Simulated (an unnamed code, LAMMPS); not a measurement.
# A frame of polycarbonate of ethylene with Li+ FSI- (capped chains of 2 units) from 250 K (94 atoms): where an added charge goes

Aim: add and remove one electron in a frame of polycarbonate of ethylene with Li+ FSI- (capped chains of 2 units) from 250 K (94 atoms), with atoms held and relaxed, and read trapping energy and localisation.

Program: the unnamed code. Level of theory: Kohn-Sham DFT, PBE+D3(BJ), PAW (set soft_2), plane waves. Results are calculated unless marked as measured.

**1. The starting structure**

The cell holds 94 atoms: 24 C, 22 O, 42 H, 1 N, 2 S, 2 F and 1 Li. Cell: a = 9.810 Å, b = 9.810 Å, c = 9.810 Å, α = 90.0°, β = 90.0°, γ = 90.0°. 3 polycarbonate of ethylene chains of 2 units with methyl end groups, 1 Li+, 1 FSI- placed at random, at 1.42 g/cm³; overlaps pushed apart, then 20 ps at 800 K with Joung-Cheatham ions (J. Phys. Chem. B 112, 9020 (2008)); MMFF94 bonds, angles, torsions, charges and radii (Halgren, J. Comput. Chem. 17, 490 (1996)) in harmonic and 12-6 forms; charges of ions scaled by 0.8. Snapshot after 30 ps at 250 K and fixed volume.

Limits known from the start: The network of contacts between molecules at the start is that of the classical potential that made the cell, and needn't be the one that DFT or experiment would give. The Brillouin zone is sampled at Γ only, in a cell whose shortest periodic width is 10 Å.

**2. Single point at the start**

A single point comes first, to see the forces before anything moves.

Input file input.yaml:

```yaml
crystal:
  lattice:
    - [9.81011, 0.0, 0.0]
    - [0.0, 9.81011, 0.0]
    - [0.0, 0.0, 9.81011]
  atoms:
    - { symbol: C, position: [0.30366, 0.14952, 0.86542] }
    - { symbol: O, position: [0.25884, 0.09139, 0.74089] }
    - { symbol: C, position: [0.33605, 0.13171, 0.63038] }
    - { symbol: O, position: [0.29155, 0.12179, 0.51389] }
    - { symbol: O, position: [0.46564, 0.14543, 0.65767] }
    - { symbol: C, position: [0.54898, 0.15988, 0.54346] }
    - { symbol: C, position: [0.5296, 0.29147, 0.46547] }
    - { symbol: O, position: [0.49228, 0.39585, 0.55383] }
    - { symbol: C, position: [0.59559, 0.43926, 0.63085] }
    - { symbol: O, position: [0.71353, 0.40821, 0.61973] }
    - { symbol: O, position: [0.54463, 0.54329, 0.70772] }
    - { symbol: C, position: [0.64823, 0.62453, 0.75609] }
    - { symbol: C, position: [0.58278, 0.74172, 0.83194] }
    - { symbol: C, position: [0.51827, 0.84049, 0.73358] }
    - { symbol: H, position: [0.2234, 0.14322, 0.93623] }
    - { symbol: H, position: [0.39276, 0.08241, 0.89911] }
    - { symbol: H, position: [0.32469, 0.25439, 0.84346] }
    - { symbol: H, position: [0.53675, 0.07314, 0.47076] }
    - { symbol: H, position: [0.65981, 0.14702, 0.57956] }
    - { symbol: H, position: [0.62262, 0.3248, 0.41006] }
    - { symbol: H, position: [0.44127, 0.28404, 0.39735] }
    - { symbol: H, position: [0.71932, 0.57317, 0.82457] }
    - { symbol: H, position: [0.70195, 0.66719, 0.66959] }
    - { symbol: H, position: [0.50976, 0.70266, 0.89926] }
    - { symbol: H, position: [0.65027, 0.79934, 0.89327] }
    - { symbol: H, position: [0.45439, 0.91108, 0.77851] }
    - { symbol: H, position: [0.59591, 0.89296, 0.67178] }
    - { symbol: H, position: [0.459, 0.78933, 0.66204] }
    - { symbol: C, position: [0.86216, 0.5832, 0.33372] }
    - { symbol: O, position: [0.96839, 0.48635, 0.31483] }
    - { symbol: C, position: [0.04561, 0.45011, 0.42729] }
    - { symbol: O, position: [0.13385, 0.3576, 0.41642] }
    - { symbol: O, position: [0.02152, 0.52994, 0.53575] }
    - { symbol: C, position: [0.11721, 0.51228, 0.64457] }
    - { symbol: C, position: [0.21875, 0.64178, 0.65164] }
    - { symbol: O, position: [0.1358, 0.75411, 0.69377] }
    - { symbol: C, position: [0.08044, 0.82767, 0.59194] }
    - { symbol: O, position: [0.11266, 0.81464, 0.47327] }
    - { symbol: O, position: [0.99347, 0.90797, 0.65326] }
    - { symbol: C, position: [0.90724, 0.98248, 0.55597] }
    - { symbol: C, position: [0.95296, 0.13105, 0.56719] }
    - { symbol: C, position: [0.92295, 0.17117, 0.71146] }
    - { symbol: H, position: [0.91412, 0.67931, 0.36187] }
    - { symbol: H, position: [0.80925, 0.59776, 0.23759] }
    - { symbol: H, position: [0.78337, 0.55104, 0.40312] }
    - { symbol: H, position: [0.17185, 0.41355, 0.63171] }
    - { symbol: H, position: [0.05326, 0.50154, 0.73275] }
    - { symbol: H, position: [0.29409, 0.61939, 0.72747] }
    - { symbol: H, position: [0.27864, 0.65994, 0.55782] }
    - { symbol: H, position: [0.91587, 0.95312, 0.44306] }
    - { symbol: H, position: [0.80074, 0.97906, 0.58834] }
    - { symbol: H, position: [0.89528, 0.18908, 0.49164] }
    - { symbol: H, position: [0.06307, 0.1361, 0.55109] }
    - { symbol: H, position: [0.81298, 0.15537, 0.73737] }
    - { symbol: H, position: [0.95188, 0.27898, 0.73139] }
    - { symbol: H, position: [0.98434, 0.10533, 0.78215] }
    - { symbol: C, position: [0.38878, 0.44574, 0.06349] }
    - { symbol: O, position: [0.31404, 0.56082, 0.11382] }
    - { symbol: C, position: [0.19437, 0.56974, 0.04458] }
    - { symbol: O, position: [0.14291, 0.49474, 0.96256] }
    - { symbol: O, position: [0.14862, 0.69094, 0.08063] }
    - { symbol: C, position: [0.02045, 0.72069, 0.02054] }
    - { symbol: C, position: [0.00349, 0.87276, 0.02253] }
    - { symbol: O, position: [0.98823, 0.92322, 0.15543] }
    - { symbol: C, position: [0.95753, 0.05728, 0.1697] }
    - { symbol: O, position: [0.99147, 0.11686, 0.26955] }
    - { symbol: O, position: [0.89439, 0.10917, 0.05407] }
    - { symbol: C, position: [0.85473, 0.24737, 0.08963] }
    - { symbol: C, position: [0.77851, 0.32361, 0.98011] }
    - { symbol: C, position: [0.65352, 0.24344, 0.94621] }
    - { symbol: H, position: [0.33048, 0.35603, 0.08711] }
    - { symbol: H, position: [0.40892, 0.46074, 0.95878] }
    - { symbol: H, position: [0.48923, 0.42428, 0.10835] }
    - { symbol: H, position: [0.0095, 0.68791, 0.91365] }
    - { symbol: H, position: [0.93974, 0.66855, 0.08116] }
    - { symbol: H, position: [0.08021, 0.9344, 0.97302] }
    - { symbol: H, position: [0.91271, 0.89354, 0.96314] }
    - { symbol: H, position: [0.94474, 0.3082, 0.11619] }
    [... 10 atom lines left out ...]
    - { symbol: F, position: [0.44772, 0.60527, 0.35304] }
    - { symbol: S, position: [0.36937, 0.95413, 0.20366] }
    - { symbol: O, position: [0.25058, 0.04424, 0.20713] }
    - { symbol: O, position: [0.50486, 0.0175, 0.20645] }
    - { symbol: F, position: [0.35175, 0.90514, 0.04903] }
    - { symbol: Li, position: [0.1573, 0.15241, 0.34496] }
kpoints:
  mp_grid: { grid: [1, 1, 1] }
hamiltonian:
  xc: pbe
  dispersion: d3bj
scf:
  occupations: { method: fixed }
output:
  forces: true
```

Started as:

```console
dft run input.yaml --threads 4 --pin off --max-ram 8192MiB --backend cpu --events-out ev --progress --plain --runs-dir out
```

Numbers of over 12 decimals in the logs are rounded to 6 here.

Log:

```text
[...]
Pseudopotentials: kind: paw
Pseudopotential: C, paw, valence charge 4, recommended cutoff 420 eV (normal), C.paw
Pseudopotential: O, paw, valence charge 6, recommended cutoff 420 eV (normal), O.paw
Pseudopotential: H, paw, valence charge 1, recommended cutoff 420 eV (normal), H.paw
Pseudopotential: N, paw, valence charge 5, recommended cutoff 420 eV (normal), N.paw
Pseudopotential: S, paw, valence charge 6, recommended cutoff 420 eV (normal), S.paw
Pseudopotential: F, paw, valence charge 7, recommended cutoff 420 eV (normal), F.paw
Pseudopotential: Li, paw, valence charge 3, recommended cutoff 420 eV (normal), Li.paw
[... 5 lines on functional and potentials left out ...]
Crystal: 94 atoms, lattice volume = 944.108 Å³
Basis set: ecut = 420 eV, 18349 PW (Γ), exchange–correlation on 144×144×144 points (8 copies of the dense FFT grid, shifted against one another)
Bands: 246, of which v1, the nominal top of the filled ones, is band 152 counted from 1 (151 counted from 0)
Symmetry: 1 space group operations
Space group: P1 (ITA 1), of the structure as read, at distance tolerance 9.8e-5 Å
k-points: 1
[... 15 lines on functional and potentials left out ...]
Initial density: superposition of atomic densities (neutral atoms: chi_scale 0, normalization atom), corrected by the library's trained network
Initial wavefunctions: pseudopotential atomic-orbital guess
[...]
SCF iter   1: F=—  HF=-23177.482736 eV  |F-HF|=—  |Δ(HF+E_count)|=         —  Δρ=5.22e-3  dr2=3.60e-1  ethr=1.77e-3  ⟨swp⟩=4.0  Hψ=849  notcnv=0  defer=91
preconditioner: auto → Resta (q_TF=auto, 2.259 Å⁻¹)  ε∞=2.5  [insulator: Δε(μ)=4.249 eV  Ē_g=16.923 eV  n_scr=178 (ndim 8)  ℏωp=20.8 eV  f_vac=0.222  ε∞_Penn≈2.5]
SCF iter   2: F=—  HF=-23177.389625 eV  |F-HF|=—  |Δ(HF+E_count)|=   9.31e-2  Δρ=2.70e-3  dr2=8.33e-2  ethr=1.19e-4  ⟨swp⟩=2.0  Hψ=341  notcnv=0  defer=91
SCF iter   3: F=—  HF=-23177.382728 eV  |F-HF|=—  |Δ(HF+E_count)|=   6.90e-3  Δρ=1.65e-3  dr2=2.95e-2  ethr=2.74e-5  ⟨swp⟩=2.0  Hψ=303  notcnv=0  defer=41
automatic band count: iteration 3 solves 195 bands in place of 246: the levels show a gap, and the empty bands left out lie too high to hold charge; the band table lists the bands solved (type scf.n_extra_bands for more)
SCF iter   4: F=—  HF=-23177.376826 eV  |F-HF|=—  |Δ(HF+E_count)|=   5.90e-3  Δρ=5.92e-4  dr2=4.40e-3  ethr=9.72e-6  ⟨swp⟩=2.0  Hψ=336  notcnv=0  defer=41
SCF iter   5: F=—  HF=-23177.375955 eV  |F-HF|=—  |Δ(HF+E_count)|=   8.71e-4  Δρ=2.12e-4  dr2=5.24e-4  ethr=1.45e-6  ⟨swp⟩=2.0  Hψ=288  notcnv=0  defer=41
[...]
SCF iter   9: F=—  HF=-23177.377067 eV  |F-HF|=—  |Δ(HF+E_count)|=   1.13e-7  Δρ=5.54e-6  dr2=2.55e-7  ethr=6.94e-10  ⟨swp⟩=2.0  Hψ=304  notcnv=0  defer=39
SCF iter  10: F=-23177.377067 eV  HF=-23177.377067 eV  |F-HF|=2.74e-9  |Δ(HF+E_count)|=   6.35e-8  Δρ=2.01e-6  dr2=3.71e-8  ethr=3.29e-11  ⟨swp⟩=5.0  Hψ=617  notcnv=0
SCF 1 converged in 10 iterations: F = -23177.377067 eV  dr2 = 3.71e-8
[...]
SCF converged after 10 iterations
Free energy (F): -23177.377067 eV
Harris-Foulkes:  -23177.377067 eV  (|F-HF|=2.74e-9)
Internal energy: -23177.377067 eV  (E = F + TS)
E sigma→0 (E₀):  -23177.377067 eV
Fermi energy:    -0.166605 eV
--- Per-component energies (eV) ---
[...]
Σ components = -23177.377067   (vs F -23177.377067, Δ=0.00e0)
--- Forces (eV/Å), atoms counted from 1 ---
  atom   1  C      2.06955166    -1.36711740    -0.05692301
  atom   2  O      0.00675837     0.91055773    -2.13211372
  atom   3  C     -1.93555255    -2.73201119    -0.45284049
  atom   4  O     -0.36211985     0.44069424     0.35802669
[...]
atom  94  Li     0.53352676     0.25525371     0.60511772
  max |Σ_I F_I| component: 1.62e-4 eV/Å
```

Run time: 6.2 s. Hardware: 4 threads of Arm Neoverse V1, shared host; peak memory 1 GiB.

The column dr2 measures how far the density is from self-consistency, as an energy; F and HF (Harris–Foulkes) agree once it is small.

The r.m.s. force at the start is 0.99 eV/Å.

**3. Relaxation**

With the cell held, the atoms are moved downhill towards a nearby minimum.

Input file input.yaml:

```yaml
crystal:
  lattice:
    - [9.81011, 0.0, 0.0]
    - [0.0, 9.81011, 0.0]
    - [0.0, 0.0, 9.81011]
  atoms:
    [... the 94 atom lines of step 2 ...]
kpoints:
  mp_grid: { grid: [1, 1, 1] }
hamiltonian:
  xc: pbe
  dispersion: d3bj
scf:
  occupations: { method: fixed }
output:
  forces: true
relax:
  f_tol: 0.05
  max_steps: 120
```

Log:

```text
[...]
Crystal: 94 atoms, lattice volume = 944.108 Å³
Basis set: ecut = 420 eV, 18349 PW (Γ), exchange–correlation on 144×144×144 points (8 copies of the dense FFT grid, shifted against one another)
Bands: 246, of which v1, the nominal top of the filled ones, is band 152 counted from 1 (151 counted from 0)
Symmetry: 1 space group operations
[...]
k-points: 1
[...]
SCF iter   1: F=—  HF=-23177.482736 eV  |F-HF|=—  |Δ(HF+E_count)|=         —  Δρ=5.22e-3  dr2=3.60e-1  ethr=1.77e-3  ⟨swp⟩=4.0  Hψ=849  notcnv=0  defer=91
[...]
SCF iter   7: F=-23177.377065 eV  HF=-23177.377064 eV  |F-HF|=5.76e-7  |Δ(HF+E_count)|=   1.47e-5  Δρ=3.14e-5  dr2=8.45e-6  ethr=2.06e-8  ⟨swp⟩=3.0  Hψ=679  notcnv=0
SCF 1 converged in 7 iterations: F = -23177.377065 eV  dr2 = 8.45e-6
[...]
relax step   1: F+E_penalty+E_count = -23177.37706491 eV  Δ(F+E_penalty+E_count) = +0.000e0 eV  max|allowed force component| = 4.109e0 eV/Å  Δτ_max = 0.0000 Å  (7 SCF iters, dr2 threshold 6.25e-5 eV, accepted)
[... from here on, the SCF cycles and remarks between the steps are left out ...]
relax step   2: F+E_penalty+E_count = -23180.59034144 eV  Δ(F+E_penalty+E_count) = -3.213e0 eV  max|allowed force component| = 2.614e0 eV/Å  Δτ_max = 0.1976 Å  (7 SCF iters, dr2 threshold 1.00e-4 eV, accepted)
relax step   3: F+E_penalty+E_count = -23181.51735662 eV  Δ(F+E_penalty+E_count) = -9.270e-1 eV  max|allowed force component| = 1.277e0 eV/Å  Δτ_max = 0.1910 Å  (7 SCF iters, dr2 threshold 1.00e-4 eV, accepted)
relax step   4: F+E_penalty+E_count = -23181.85348676 eV  Δ(F+E_penalty+E_count) = -3.361e-1 eV  max|allowed force component| = 6.045e-1 eV/Å  Δτ_max = 0.1946 Å  (7 SCF iters, dr2 threshold 1.00e-4 eV, accepted)
relax step   5: F+E_penalty+E_count = -23181.99153870 eV  Δ(F+E_penalty+E_count) = -1.381e-1 eV  max|allowed force component| = 2.671e-1 eV/Å  Δτ_max = 0.1953 Å  (7 SCF iters, dr2 threshold 8.18e-5 eV, accepted)
relax step   6: F+E_penalty+E_count = -23182.05419396 eV  Δ(F+E_penalty+E_count) = -6.266e-2 eV  max|allowed force component| = 2.370e-1 eV/Å  Δτ_max = 0.1998 Å  (7 SCF iters, dr2 threshold 1.39e-5 eV, accepted)
relax step   7: F+E_penalty+E_count = -23182.08697587 eV  Δ(F+E_penalty+E_count) = -3.278e-2 eV  max|allowed force component| = 1.904e-1 eV/Å  Δτ_max = 0.1109 Å  (7 SCF iters, dr2 threshold 1.10e-5 eV, accepted)
relax step   8: F+E_penalty+E_count = -23182.11377534 eV  Δ(F+E_penalty+E_count) = -2.680e-2 eV  max|allowed force component| = 2.290e-1 eV/Å  Δτ_max = 0.1469 Å  (7 SCF iters, dr2 threshold 2.34e-5 eV, accepted)
relax step   9: F+E_penalty+E_count = -23182.13131885 eV  Δ(F+E_penalty+E_count) = -1.754e-2 eV  max|allowed force component| = 3.356e-1 eV/Å  Δτ_max = 0.1950 Å  (7 SCF iters, dr2 threshold 3.39e-5 eV, accepted)
relax step  10: F+E_penalty+E_count = -23182.14423099 eV  Δ(F+E_penalty+E_count) = -1.291e-2 eV  max|allowed force component| = 4.228e-1 eV/Å  Δτ_max = 0.1468 Å  (6 SCF iters, dr2 threshold 1.00e-4 eV, accepted)
relax step  11: F+E_penalty+E_count = -23182.15963814 eV  Δ(F+E_penalty+E_count) = -1.541e-2 eV  max|allowed force component| = 3.732e-1 eV/Å  Δτ_max = 0.1051 Å  (6 SCF iters, dr2 threshold 1.00e-4 eV, accepted)
relax step  12: F+E_penalty+E_count = -23182.17337982 eV  Δ(F+E_penalty+E_count) = -1.374e-2 eV  max|allowed force component| = 2.430e-1 eV/Å  Δτ_max = 0.1257 Å  (6 SCF iters, dr2 threshold 1.00e-4 eV, accepted)
relax step  13: F+E_penalty+E_count = -23182.18066370 eV  Δ(F+E_penalty+E_count) = -7.284e-3 eV  max|allowed force component| = 1.689e-1 eV/Å  Δτ_max = 0.0952 Å  (7 SCF iters, dr2 threshold 2.50e-5 eV, accepted)
relax step  14: F+E_penalty+E_count = -23182.18823022 eV  Δ(F+E_penalty+E_count) = -7.567e-3 eV  max|allowed force component| = 1.209e-1 eV/Å  Δτ_max = 0.0541 Å  (6 SCF iters, dr2 threshold 1.21e-5 eV, accepted)
relax step  15: F+E_penalty+E_count = -23182.19450420 eV  Δ(F+E_penalty+E_count) = -6.274e-3 eV  max|allowed force component| = 1.074e-1 eV/Å  Δτ_max = 0.0700 Å  (7 SCF iters, dr2 threshold 7.05e-6 eV, accepted)
relax step  16: F+E_penalty+E_count = -23182.19909249 eV  Δ(F+E_penalty+E_count) = -4.588e-3 eV  max|allowed force component| = 1.010e-1 eV/Å  Δτ_max = 0.0639 Å  (7 SCF iters, dr2 threshold 5.91e-6 eV, accepted)
relax step  17: F+E_penalty+E_count = -23182.20546745 eV  Δ(F+E_penalty+E_count) = -6.375e-3 eV  max|allowed force component| = 2.198e-1 eV/Å  Δτ_max = 0.1677 Å  (7 SCF iters, dr2 threshold 8.05e-6 eV, accepted)
relax step  18: F+E_penalty+E_count = -23182.20860923 eV  Δ(F+E_penalty+E_count) = -3.142e-3 eV  max|allowed force component| = 1.890e-1 eV/Å  Δτ_max = 0.0541 Å  (5 SCF iters, dr2 threshold 4.27e-5 eV, accepted)
relax step  19: F+E_penalty+E_count = -23182.21373387 eV  Δ(F+E_penalty+E_count) = -5.125e-3 eV  max|allowed force component| = 1.025e-1 eV/Å  Δτ_max = 0.0793 Å  (6 SCF iters, dr2 threshold 2.64e-5 eV, accepted)
relax step  20: F+E_penalty+E_count = -23182.21798486 eV  Δ(F+E_penalty+E_count) = -4.251e-3 eV  max|allowed force component| = 9.566e-2 eV/Å  Δτ_max = 0.1142 Å  (7 SCF iters, dr2 threshold 3.08e-6 eV, accepted)
relax step  21: F+E_penalty+E_count = -23182.22019345 eV  Δ(F+E_penalty+E_count) = -2.209e-3 eV  max|allowed force component| = 1.327e-1 eV/Å  Δτ_max = 0.1066 Å  (7 SCF iters, dr2 threshold 2.69e-6 eV, accepted)
relax step  22: F+E_penalty+E_count = -23182.22298138 eV  Δ(F+E_penalty+E_count) = -2.788e-3 eV  max|allowed force component| = 1.631e-1 eV/Å  Δτ_max = 0.0581 Å  (6 SCF iters, dr2 threshold 1.53e-5 eV, accepted)
relax step  23: F+E_penalty+E_count = -23182.22529223 eV  Δ(F+E_penalty+E_count) = -2.311e-3 eV  max|allowed force component| = 1.151e-1 eV/Å  Δτ_max = 0.0349 Å  (5 SCF iters, dr2 threshold 2.66e-5 eV, accepted)
relax step  24: F+E_penalty+E_count = -23182.22689475 eV  Δ(F+E_penalty+E_count) = -1.603e-3 eV  max|allowed force component| = 7.597e-2 eV/Å  Δτ_max = 0.0361 Å  (7 SCF iters, dr2 threshold 6.60e-6 eV, accepted)
relax step  25: F+E_penalty+E_count = -23182.22774719 eV  Δ(F+E_penalty+E_count) = -8.524e-4 eV  max|allowed force component| = 4.915e-2 eV/Å  Δτ_max = 0.0330 Å  (7 SCF iters, dr2 threshold 2.51e-6 eV, accepted)
relax step  26: F+E_penalty+E_count = -23182.22774727 eV  Δ(F+E_penalty+E_count) = -7.527e-8 eV  max|allowed force component| = 4.918e-2 eV/Å  Δτ_max = 0.0000 Å  (3 SCF iters, accepted)
SCF converged after 3 iterations
Free energy (F): -23182.227747 eV
[...]
Internal energy: -23182.227747 eV  (E = F + TS)
E sigma→0 (E₀):  -23182.227747 eV
Fermi energy:    -0.473819 eV
[...]
Σ components = -23182.227747   (vs F -23182.227747, Δ=0.00e0)
--- Forces (eV/Å), atoms counted from 1 ---
  atom   1  C     -0.00029823     0.00662926     0.01253108
  atom   2  O      0.00135850    -0.00467807    -0.00245901
  atom   3  C     -0.00575744    -0.00410094     0.00219256
  atom   4  O      0.00201593     0.00917503    -0.00003316
[...]
atom  94  Li    -0.00818482     0.00101497     0.00561376
  max |Σ_I F_I| component: 2.92e-4 eV/Å
--- Relaxed structure (26 steps of the walk, 26 accepted, 0 SCFs on fresh bases) ---
  F+E_penalty+E_count = -23182.22774727 eV   max|allowed force component| = 4.918e-2 eV/Å
  atoms:
    - { symbol: C, position: [0.231691, 0.161029, 0.871850] }
    - { symbol: O, position: [0.203425, 0.099122, 0.740674] }
    - { symbol: C, position: [0.294247, 0.109802, 0.640528] }
    - { symbol: O, position: [0.272490, 0.060331, 0.528433] }
[...]
- { symbol: Li, position: [0.203744, 0.126884, 0.353058] }
```

Wall time 2 min (4 threads); peak memory 1 GiB; 7.4 min of CPU time.

The relaxation converged after 26 steps, 4.85 eV below its start, with a largest force component of 0.049 eV/Å.

(Part 1 of 5 ends here.)

[Logs are printed without paths, hosts, clocks, repeated set-up lines and the standing remarks that a program may print on its own settings, such as how far it seeks lower states.]

[Hosts, paths, dates, database ids (printed as entryN), source tags and the programs' standing remarks are cut or masked in the printed files.]

[The MMFF94 radii named for the starting cell were scaled by 0.96; in molecules described by MMFF94, hydrogen bound to N, O or S took a small fixed 12-6 site in their place.]
